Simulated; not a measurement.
# The vacancy V_C in C (Fd-3m) at charge 0, part 2 of 2

Aim: the structure, spin and electronic states of V_C in C (Fd-3m) with charge 0. The model is a cell of 64 host atoms with 1 C taken out.

Plane-wave PAW DFT, r2SCAN; relaxation and single points of a defect supercell.

So far: Starting point; Relaxing the atoms, r2SCAN.

## Step 3: Levels and charges at this geometry

Level of this step: plane-wave PAW DFT, r2SCAN; single point of a neutral defect supercell on the structure relaxed with r2SCAN.

The relaxed structure is kept and the sampling changed to a 2×2×2 shifted mesh. This run also reports how far each state near the gap is spread, and the spin density at the nuclei.

The sampling is now a 2×2×2 shifted mesh.

Contents of q0_M2.point/input.yaml:

```yaml
crystal:
  checkpoint: "../q0_M2.relax_smeared.run"
  host: checkpoint
basis:
  ecutwfc: 500
  xc_grid: 2
hamiltonian:
  xc: r2scan
kpoints:
  mp_grid: { grid: [2, 2, 2], shift: [0.5, 0.5, 0.5] }
magnetization:
  spin_polarized: true
  initial_magnetization: 2
  spin_locking: { lock_magnetization: hard }
scf:
  occupations: { method: fermi_dirac, width: 0.01 }
  max_iter: 60
output:
  forces: true
  eigenvalues: true
  charged_corrections:
    epsilon: 5.88
    static_epsilon: 5.88
    defect_position: [0.5, 0.5, 0.5]
  eigenstates: { localisation: true }
  populations: true
  efg: {}
  band_densities: [{ bands: [v1, v1] }, { bands: [c1, c1] }]
  write_density: true
  write_potential: true
  volumetric_format: npy
checkpoint:
  read: "../q0_M2.relax_smeared.run"
  write: "../q0_M2.point.run"
  compress: false
  write_wavefunctions: false
  write_every: 100000
```

Command:

```
$ dft run input.yaml --threads 4 --pin off --max-ram 9420MiB --backend cpu --events-out ev --progress --plain --runs-dir out
```

Numbers of over 12 decimals in the logs are rounded to 6 here.

The log of the run:

```text
[...]
crystal.checkpoint: the structure is that of <dir>, a `relax` run, at its step 7: its result, under r2scan at a charge of 0 e; 63 atoms read, 0 with a starting moment; crystal.structure_sha256 for this input is
[...]
Crystal: 63 atoms, lattice volume = 360.997 Å³
Basis set: ecut = 500 eV, 9093 PW (Γ), exchange–correlation on 108×108×108 points (8 copies of the dense FFT grid, shifted against one another)
Bands: 190, of which v1, the nominal top of the filled ones, is band 126 counted from 1 (125 counted from 0)
Symmetry: 1 space group operations
[...]
k-points: 4 of 8 (time reversal used)
[...]
Stability of the state it starts from, as read at its close in the collinear treatment: not read, because the mixer in use, unlike msr1, does not test its closes by its own steps (another_mixer); its run was given moments
Starting moments: Σ|m| = 2 μB on 63 of 63 sites; this step starts from the density that it was given
[...]
SCF iter  10: F=-15841.474061 eV  HF=-15841.474061 eV  |F-HF|=5.35e-8  |Δ(HF+E_count)|=   1.27e-7  Δρ=2.45e-6 (↑2.28e-6 ↓2.45e-6)  dr2=3.99e-8  dr2_τ=6.83e-10  dr2_m=1.76e-9  M=2.000 μB ∫|m|=3.280 μB  ethr=3.97e-11  ⟨swp⟩=13.0  Hψ=10261  notcnv=0
SCF 1 converged in 10 iterations: F = -15841.474061 eV  dr2 = 3.99e-8
[...]
this state was not tested for a lower state beside it, because the mixer in use, unlike msr1, does not test its closes by its own steps (another_mixer; see scf.mixing.algorithm and scf.lower_state_search)
SCF converged after 10 iterations
Magnetization: 2.0000 μB (127.0000 up, 125.0000 down)
Absolute magnetization: 3.2806 μB (∫|ρ↑−ρ↓|, with the PAW one-centre terms)
[...]
Per-site moments (μB) at R_I (Å): [(-0.000380595, 0.636308), (-0.000334092, 0.634285), (-0.00234513, 0.634739), [... 60 left out ...]
Free energy (F): -15841.474061 eV
[...]
Internal energy: -15841.474061 eV  (E = F + TS)
E sigma→0 (E₀):  -15841.474061 eV
Fermi energy:    14.129684 (↑ 14.207349, ↓ 13.326108) eV
[...]
--- Forces (eV/Å), atoms counted from 1 ---
  atom   1  C      0.05022012    -0.04786240    -0.04956546
  atom   2  C      0.07965412    -0.03485883    -0.03413777
  [... 13 atoms left out ...]
  atom  16  C      0.08758248     0.08401071    -0.08709926
  [... 6 atoms left out ...]
  atom  23  C      0.07696091    -0.07447283     0.08459549
  [... 3 atoms left out ...]
  atom  27  C     -0.01320253    -0.13445020     0.01247145
  atom  28  C     -0.01243260     0.01012436    -0.14048528
  [... 5 atoms left out ...]
  atom  34  C      0.03337028    -0.27296766    -0.27734524
  [... 3 atoms left out ...]
  atom  38  C     -0.34055780     0.33103612     0.33875020
  [... 5 atoms left out ...]
  atom  44  C      0.27325668    -0.27051099    -0.02974894
  [... 6 atoms left out ...]
  atom  51  C      0.27301716    -0.02390423    -0.27059282
  [... 5 atoms left out ...]
  atom  57  C      0.14139119     0.01090217     0.01187236
  [... 2 atoms left out ...]
  atom  60  C     -0.08356815    -0.07196925    -0.07354625
  [... 3 atoms left out ...]
  max |Σ_I F_I| component: 7.92e-3 eV/Å
--- PAW observables at the nuclei: V_zz in 10²¹ V/m², potentials from the cell's mean, atoms counted from 1 ---
  [... 30 lines on atoms farther from the defect left out ...]
  atom  16  C  V_zz =    -0.479900   η = 0.7554   by run symmetry: allowed
            electrostatic potential = -419.620021 V   contact ρ = 864.851712 e/Å³   contact ρ_s (e/Å³): all electrons +1.520136, valence +2.043767
  [... 12 lines on atoms farther from the defect left out ...]
  atom  23  C  V_zz =    -0.478399   η = 0.7706   by run symmetry: allowed
[...]
atom  27  C  V_zz =    +0.415887   η = 0.3737   by run symmetry: allowed
[...]
atom  28  C  V_zz =    +0.416626   η = 0.3638   by run symmetry: allowed
[...]
atom  34  C  V_zz =    +0.613350   η = 0.1000   by run symmetry: allowed
[...]
atom  38  C  V_zz =    +3.128475   η = 0.0009   by run symmetry: allowed
[...]
atom  44  C  V_zz =    +0.612161   η = 0.0998   by run symmetry: allowed
[...]
atom  51  C  V_zz =    +0.611743   η = 0.0956   by run symmetry: allowed
[...]
atom  57  C  V_zz =    +0.416805   η = 0.3618   by run symmetry: allowed
[...]
atom  60  C  V_zz =    -0.477693   η = 0.7743   by run symmetry: allowed
[...]
--- Band table (eV; the first three rows and the last of 8) ---
[...]
[... further k-points left out ...]
--- Löwdin populations: 63 sites ---
  site symbol       q [e]    m [muB]
     0      C      3.9874    -0.0010
     1      C      3.9878    -0.0002
  [... 13 atoms left out ...]
    15      C      4.0419     0.7197
  [... 6 atoms left out ...]
    22      C      4.0420     0.7191
  [... 3 atoms left out ...]
    26      C      3.9792    -0.0343
    27      C      3.9792    -0.0343
  [... 5 atoms left out ...]
    33      C      3.9773     0.0193
  [... 3 atoms left out ...]
    37      C      3.9640    -0.3956
  [... 5 atoms left out ...]
    43      C      3.9773     0.0194
  [... 6 atoms left out ...]
    50      C      3.9773     0.0193
  [... 5 atoms left out ...]
    56      C      3.9792    -0.0342
  [... 2 atoms left out ...]
    59      C      4.0420     0.7188
  [... 3 atoms left out ...]
  spilling = 0.004070 (of n_electrons = 252.000000)
--- Band densities, each state counted as filled ---
  window                                       electrons  max residual (eV)  cut levels
  bands: [v1, v1]                    1.000000 + 1.000000             1.4e-4           1
  bands: [c1, c1]                    1.000000 + 1.000000             7.0e-5           1
```

Elapsed: 93 s, on 4 threads of Arm Neoverse V1, shared host; peak memory 2.2 GiB; 5.9 min of CPU time.

Under r2SCAN at a 2×2×2 shifted mesh the largest force component on this structure is 0.34 eV/Å, so it isn't at rest in these settings.

From eigenstates.tsv, first k-point; energies on the run's zero. The participation number counts the atoms that a state is spread over, of 63; bands count from 0.

```
spin  band  energy (eV)  occupation  participation  largest share on  share
down   119       10.885        1.00           53.2                C1   0.03
down   120       10.903        1.00           49.1                C1   0.05
down   121       11.106        1.00           54.6               C14   0.02
down   122       11.790        1.00           15.4               C38   0.23
down   123       12.059        1.00           58.5               C41   0.02
down   124       12.278        1.00           47.1               C23   0.06
down   125       14.952        0.00            9.7               C38   0.22
down   126       15.796        0.00            7.2               C60   0.32
down   127       16.299        0.00            5.9               C16   0.29
down   128       18.390        0.00           56.6               C26   0.03
down   129       18.451        0.00           57.0               C47   0.03
  up   121       11.082        1.00           54.7               C14   0.02
  up   122       11.409        1.00           22.2               C23   0.12
  up   123       11.904        1.00           53.8               C16   0.03
  up   124       12.077        1.00           55.8               C38   0.04
  up   125       13.312        1.00            4.9               C60   0.43
  up   126       13.879        1.00            7.0               C16   0.26
  up   127       14.980        0.00            4.5               C38   0.46
  up   128       18.376        0.00           56.7               C26   0.03
  up   129       18.412        0.00           57.1               C52   0.02
  up   130       18.448        0.00           54.7                C5   0.04
  up   131       18.718        0.00           59.8                C5   0.03
```

Under r2SCAN at the first k-point of a 2×2×2 shifted mesh, the highest filled state is spin up, spread over 7 of 63 atoms, and the lowest empty one, 1.07 eV above it, is spin down, spread over 10 of 63 atoms.

Löwdin populations of the atoms near the centre, and their excess over far atoms of the same element, which can also hold differences between inequivalent host sites (the log counts sites from 0):

```
atom  distance from the centre (Å)  electrons  excess
 C38                          1.65      3.964  -0.019
 C23                          1.68      4.042   0.059
 C16                          1.68      4.042   0.058
 C60                          1.68      4.042   0.059
 C34                          2.49      3.977  -0.006
 C51                          2.49      3.977  -0.006
 C44                          2.49      3.977  -0.006
 C28                          2.50      3.979  -0.004
```

The largest moments in the atoms' spheres: C16 0.31, C23 0.31, C60 0.31, C38 -0.15, C15 0.03, C13 0.03 μB.

Contact couplings A = (2/3) μ0 ge μB gN μN ρs / (2S h), for each element's most abundant magnetic isotope:

```
atom  isotope  distance from the centre (Å)  contact spin density (e/Å³)  A (MHz)
 C60      13C                          1.68                         1.52    127.0
 C23      13C                          1.68                         1.52    126.9
 C16      13C                          1.68                         1.52    126.6
 C38      13C                          1.65                       -0.524    -43.6
 C15      13C                          3.89                        0.237     19.7
 C13      13C                          3.89                        0.237     19.7
 C24      13C                          3.89                        0.236     19.7
 C21      13C                          3.89                        0.236     19.7
 C63      13C                          3.90                        0.236     19.7
 C62      13C                          3.90                        0.236     19.7
```

Spin density in the ac plane at fractional y = 0.500, through the centre, with atoms of C within 0.45 Å of it.

Values in units of 1e-2 e/Å³, 11 rows by 16 columns, each cell a mean:
```
 0.7  0.0  0.1  0.3  0.1  0.0  0.0 -0.2 -0.2 -0.1  0.1  0.0  0.2  0.4  0.2  0.8
 0.0  0.3  1.3  1.1 -0.1  0.1  0.1  0.0  0.0  0.1  0.2 -0.1  0.5  1.6  1.0  0.2
 0.0  0.2  0.4 -0.2 -1.3 -1.1 -0.2  0.2  0.3  0.1 -0.7 -1.3 -0.5  0.3  0.3  0.1
 0.0  0.1  0.1 -0.2 -1.6  0.2  3.8  3.5  3.0  4.8  2.9 -1.2 -0.7  0.1  0.0  0.0
-0.2 -0.1  0.1  0.0  0.3  3.8  7.0  4.7  3.5  7.0  7.1  2.1 -0.1  0.1  0.1 -0.1
-0.3 -0.2  0.0  0.0  0.6  3.1  4.7  2.3 -1.0 -1.5 -0.4  0.2  0.1  0.0  0.0 -0.2
-0.1  0.0  0.2 -0.1  0.0  4.2  8.8  5.3 -1.6 -5.3 -3.7 -0.3  0.2  0.0  0.0  0.0
 0.0  0.1  0.0 -0.3 -1.9 -0.9  2.5  2.5  0.0 -1.1  0.1  1.3  0.3  0.0  0.0  0.0
 0.1  0.4  1.0  0.6 -0.6 -0.4 -0.2  0.1  0.0  0.1  0.1  0.2 -0.1 -0.7 -0.4  0.0
 0.1  0.4  1.2  1.0  0.0  0.1  0.1  0.0  0.0  0.0  0.0  0.1 -0.3 -0.7 -0.1  0.2
 0.9  0.7  0.1  0.1  0.0  0.0 -0.1 -0.2 -0.2 -0.1  0.0  0.0  0.0  0.0  0.3  0.4
```
Columns run along a (7.1 Å), rows up along c (7.1 Å). Atoms in or near the plane, at fractional coordinates: C at (0.00, 0.00), C at (0.25, 0.25), C at (0.00, 0.50), C at (0.25, 0.75), C at (0.50, 0.00), C at (0.75, 0.25), C at (0.75, 0.75).

Electrostatic potential energy in the ac plane at fractional y = 0.500, through the centre, with atoms of C within 0.45 Å of it. With pseudopotentials it is smooth inside the atoms' cores, unlike the true potential.

Ten even steps from '_' (-58 eV) to '@' (17 eV), each cell a mean:
```
..==%%@@@@@@@@@@##::..==%%@@@@@@@@@@##::
**%%%%@@@@@@@@@@%%##**%%%%@@@@@@@@@@%%##
@@@@@@%%%%%%%%%%@@@@@@@@@@%%%%%%%%@@@@@@
@@@@@@%%++--**%%@@@@@@@@@@%%==--**%%@@@@
@@@@@@**..__--%%@@@@@@@@@@**..__--%%@@@@
@@@@@@##::..==%%@@@@@@@@@@##::..==%%@@@@
@@@@@@%%##**%%@@@@@@@@@@@@%%##**%%%%@@@@
%%%%%%@@@@@@@@@@@@@@@@@@@@@@@@@@@@@@%%%%
--**%%@@@@@@@@@@@@@@@@@@@@@@@@@@@@@@%%==
__--%%@@@@@@@@@@@@@@@@@@@@@@@@@@@@@@**..
..==%%@@@@@@@@@@@@@@@@@@@@@@@@@@@@@@##::
**%%%%@@@@@@@@@@@@@@@@@@@@@@@@@@@@@@%%##
@@@@@@%%%%%%%%@@@@@@@@@@@@@@%%%%%%%%@@@@
@@@@@@%%==--**%%@@@@@@@@@@##==--**%%@@@@
@@@@@@**..__--%%@@@@@@@@@@**____--%%@@@@
@@@@@@##::..==%%@@@@@@@@@@##::..++%%@@@@
@@@@@@%%##**%%%%@@@@@@@@@@%%####%%%%@@@@
%%%%%%@@@@@@@@@@%%%%%%%%%%@@@@@@@@@@%%%%
--**%%@@@@@@@@@@%%==--**%%@@@@@@@@@@%%==
__--%%@@@@@@@@@@**..__--%%@@@@@@@@@@**..
```
Columns run along a (7.1 Å; values clipped at the 3rd and 97th percentile), rows up along c (7.1 Å). Atoms in or near the plane, at fractional coordinates: C at (0.00, 0.00), C at (0.25, 0.25), C at (0.00, 0.50), C at (0.25, 0.75), C at (0.50, 0.00), C at (0.75, 0.25), C at (0.75, 0.75).

Valence density in the ac plane at fractional y = 0.500, through the centre, with atoms of C within 0.45 Å of it. It is the smooth field of the valence electrons, not physical close to the nuclei.

Values in e/Å³, 11 rows by 16 columns, each cell a mean:
```
1.4 1.0 0.5 0.2 0.2 0.3 0.7 1.3 1.4 1.0 0.5 0.2 0.2 0.3 0.7 1.3
0.4 0.4 0.6 0.8 0.9 0.7 0.5 0.4 0.4 0.5 0.6 0.9 0.9 0.7 0.5 0.4
0.1 0.3 0.8 1.6 1.7 1.2 0.4 0.1 0.1 0.2 0.8 1.6 1.7 1.2 0.4 0.2
0.3 0.4 0.7 1.1 1.2 0.8 0.4 0.2 0.1 0.3 0.6 1.0 1.2 0.9 0.5 0.3
1.2 0.9 0.5 0.3 0.2 0.3 0.2 0.1 0.1 0.2 0.3 0.3 0.3 0.4 0.7 1.1
1.7 1.2 0.4 0.2 0.1 0.1 0.1 0.1 0.1 0.2 0.2 0.1 0.1 0.3 0.8 1.6
0.9 0.7 0.5 0.4 0.4 0.4 0.3 0.2 0.2 0.2 0.4 0.4 0.4 0.5 0.6 0.8
0.2 0.3 0.7 1.4 1.5 1.0 0.4 0.2 0.1 0.3 0.7 1.4 1.5 1.0 0.4 0.2
0.1 0.3 0.8 1.5 1.6 1.1 0.4 0.2 0.1 0.3 0.8 1.5 1.6 1.0 0.4 0.2
0.7 0.6 0.6 0.6 0.6 0.6 0.6 0.6 0.6 0.6 0.6 0.6 0.6 0.5 0.6 0.6
1.6 1.2 0.4 0.2 0.1 0.3 0.8 1.5 1.6 1.1 0.4 0.2 0.1 0.3 0.8 1.5
```
Columns run along a (7.1 Å), rows up along c (7.1 Å). Atoms in or near the plane, at fractional coordinates: C at (0.00, 0.00), C at (0.25, 0.25), C at (0.00, 0.50), C at (0.25, 0.75), C at (0.50, 0.00), C at (0.75, 0.25), C at (0.75, 0.75).

## Step 4: A run that was set up wrongly

The same state is set up once more, with less care.

Contents of q0_M2.try0/input.yaml:

```yaml
crystal:
  lattice:
    - [7.12034604, 0.0, 0.0]
    - [0.0, 7.12034604, 0.0]
    - [0.0, 0.0, 7.12034604]
  atoms:
    - { symbol: C, position: [0.00065721, -0.00020127, 0.00010149] }
    - { symbol: C, position: [0.00070733, 0.25019401, 0.25049631] }
[... 9 atom lines left out ...]
    - { symbol: C, position: [0.25078, 0.25008556, 0.50139028] }
[... 3 atom lines left out ...]
    - { symbol: C, position: [0.36534259, 0.36176788, 0.63540832] }
[... 2 atom lines left out ...]
    - { symbol: C, position: [0.25075809, 0.5010997, 0.2503572] }
[... 3 atom lines left out ...]
    - { symbol: C, position: [0.36541611, 0.63501741, 0.36207803] }
[... 3 atom lines left out ...]
    - { symbol: C, position: [0.25218126, 0.49958779, 0.7485779] }
    - { symbol: C, position: [0.2522023, 0.74825642, 0.49989264] }
[... 5 atom lines left out ...]
    - { symbol: C, position: [0.49950451, 0.25294059, 0.25324346] }
[... 3 atom lines left out ...]
    - { symbol: C, position: [0.63433722, 0.36617309, 0.36643286] }
[... 5 atom lines left out ...]
    - { symbol: C, position: [0.7475333, 0.25292591, 0.50124421] }
[... 6 atom lines left out ...]
    - { symbol: C, position: [0.74754318, 0.50094128, 0.25321238] }
[... 5 atom lines left out ...]
    - { symbol: C, position: [0.50085779, 0.7482439, 0.7485439] }
[... 2 atom lines left out ...]
    - { symbol: C, position: [0.6386628, 0.63498956, 0.63530965] }
[... 2 atom lines left out ...]
    - { symbol: C, position: [0.87719183, 0.87598661, 0.62502215] }
  host:
    repeats: [2, 2, 2]
    atoms:
      - { symbol: C, position: [0.0, 0.0, 0.0] }
      - { symbol: C, position: [0.0, 0.5, 0.5] }
      # ... 6 more atoms of the perfect host
basis:
  ecutwfc: 500
  xc_grid: 2
hamiltonian:
  xc: r2scan
  hubbard: { sites: [{ species: C, l: f, u_eff: 30.0 }] }
kpoints:
  mp_grid: { grid: [1, 1, 1] }
magnetization:
  spin_polarized: true
  initial_magnetization: 2
  spin_locking: { lock_magnetization: hard }
scf:
  occupations: { method: fermi_dirac, width: 0.01 }
  max_iter: 50
output:
  forces: true
  eigenvalues: true
  charged_corrections:
    epsilon: 5.88
    static_epsilon: 5.88
    defect_position: [0.5, 0.5, 0.5]
```

The log of the run:

```text
Error: inconsistent input (hamiltonian.hubbard.sites[].l, hamiltonian.hubbard.sites[].shell): the file of C doesn't list 4f, and it can't be added: PBE doesn't bind the shell 4f of the free atom, whose level lies at +1.13 eV. [...]
```

Elapsed: 0.09 s, on 4 threads; peak memory 0.068 GiB.

The input was rejected at the start.

The program's message: “Error: inconsistent input (hamiltonian.hubbard.sites[].l, hamiltonian.hubbard.sites[].shell): the file of C doesn't list 4f, and it can't be added: PBE doesn't bind the shell 4f of the free atom, whos …”

The fault put into the input: a U on a shell that isn't there.

What was changed: hamiltonian.hubbard = {"sites": [{"species": "C", "l": "f", "u_eff": 30.0}]}.

From the caveats of place-levels on the r2SCAN run of this state at a 2×2×2 shifted mesh, each cut to its opening words:

- charge 0 (2 μB): flagged: stability check not made

## Step 5: What came out

| Item | Value |
| --- | --- |
| charge | 0 |
| total moment | 2.00 μB, locked in the input |
| energy gained in the first finished relaxation of this state as set up | 4.41 eV, from the randomly displaced start |
| largest displacement from the ideal sites | 0.14 Å |
| atoms nearest to the centre | C 1.65, C 1.68, C 1.68, C 1.68, C 2.49, C 2.49, C 2.49, C 2.50, C 2.50, C 2.50, C 2.51, C 2.51, C 2.51, C 2.52 Å |
| highest filled state at the first k-point | spin up, spread over 7 of 63 atoms |
| lowest empty state at the first k-point | 1.07 eV above it, spin down, spread over 10 of 63 atoms |

At charge 0 the cell relaxes by 4.41 eV from its start (a figure that depends in part on that start) in its first finished relaxation; after the last one (r2SCAN) atoms stand up to 0.14 Å from the ideal sites; at the first k-point the highest filled state is spread over 7 of 63 atoms and the lowest empty one lies 1.07 eV above it. place-levels (r2SCAN) holds charge 0 at 2 μB (lowest) and 0 μB (0.49 eV over the lowest). The energy fell by 4.412 eV from the randomly displaced start; against the sites as typed, C16 ends farthest off, by 0.14 Å, once the mean shift is taken out. What this leaves open: the images are only 7.1 Å apart; r2SCAN makes the gap too small and tends to spread out bound carriers; force components of up to 0.34 eV/Å remain in a run at the final settings.

[Logs are printed without paths, hosts, clocks, repeated set-up lines and the standing remarks that a program may print on its own settings, such as how far it seeks lower states.]

[Hosts, paths, dates, database ids (printed as entryN), source tags and the programs' standing remarks are cut or masked in the printed files.]

[A defect's name tells the site on which it was built; relaxed atoms can leave that site.]

[For some hosts the program warned that the k-mesh of the response run may be too coarse for force constants and the static dielectric constant; such warnings are not shown here.]
